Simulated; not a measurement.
Computed results, one entry a study. Some values are withheld and marked by numbers in brackets.

```
! title: Monolayer T-SnS2, strain +4 %: surface electronic structure
! method: DFT, PBEsol, plane-wave PAW, scalar-relativistic; PAW set soft_1
! program: unnamed code
! settings of one run: cutoff 420 eV, 12×12×1 k-mesh, Fermi-Dirac occupations, smearing width 0.02 eV, photon energies (21.2, 40.8, 1486.7, 8047.8, 9251.7) eV, gaussian fwhm 0.1 eV, lorentzian fwhm at zero 0.05 eV, lorentzian slope 0.05 eV per eV, sample temperature 77 K, light linear, analyser angle 10 deg from the beam (unpolarised) or the polarisation (linear), emission gaussian fwhm 0.3 eV, emission angle 60 deg from the normal, DOS method Gaussian, spectral half width 0.2 eV, supercell matrix ([1, 0, 0], [0, 1, 0], [0, 0, 1]), primitive lattice ([3.78456, 0.0, 0.0], [-1.89228, 3.277525, 0.0], [0.0, 0.0, 17.934]) Å, paw, PAW set soft 1
! cost: 3 runs, 27 s in all on 4 threads of Intel Xeon at 2.50GHz (Skylake/Cascade Lake), shared host (the runs of this entry)
! notes: At 1486.7 eV the valence spectrum has its highest listed peaks within 13 eV at 0.1 eV (S 3p), 1.6 eV (S 3p), 2.4 eV (mixed, S 3p leading), 6.5 eV (Sn 5s) and 10.8 eV (S 3s), and the deeper Sn 4d line at 20.5 eV is higher still (without the spin–orbit splitting that a measurement shows). Spin–orbit coupling is left out, which matters for the heavy atoms here. The affinity uses the Kohn–Sham gap, which is too small, so the true affinity is lower and the true ionisation potential usually higher.
! ionisation potential: 7.00 eV
! electron affinity (Kohn–Sham): [1]
CELL_PARAMETERS angstrom
3.78456 0.00000 0.00000
-1.89228 3.27753 0.00000
0.00000 0.00000 17.93400
ATOMIC_POSITIONS crystal
S 0.33333 0.66667 0.57912
Sn 0.00000 0.00000 0.50000
S 0.66667 0.33333 0.42088
```

**Question.** What are the withheld values?

[1] electron affinity (Kohn–Sham) (SnS2): 5.40 eV. The valence top of monolayer T-SnS2, strain +4 % lies 7.00 eV below the vacuum and the lowest empty level 5.40 eV.

[Logs are printed without paths, hosts, clocks, repeated set-up lines and the standing remarks that a program may print on its own settings, such as how far it seeks lower states.]

[Hosts, paths, dates, database ids (printed as entryN), source tags and the programs' standing remarks are cut or masked in the printed files.]

[Maps of the electrostatic potential energy from the program leave out the sawtooth potential of an applied field or a dipole correction, so their vacuum need not be flat; work functions include it.]
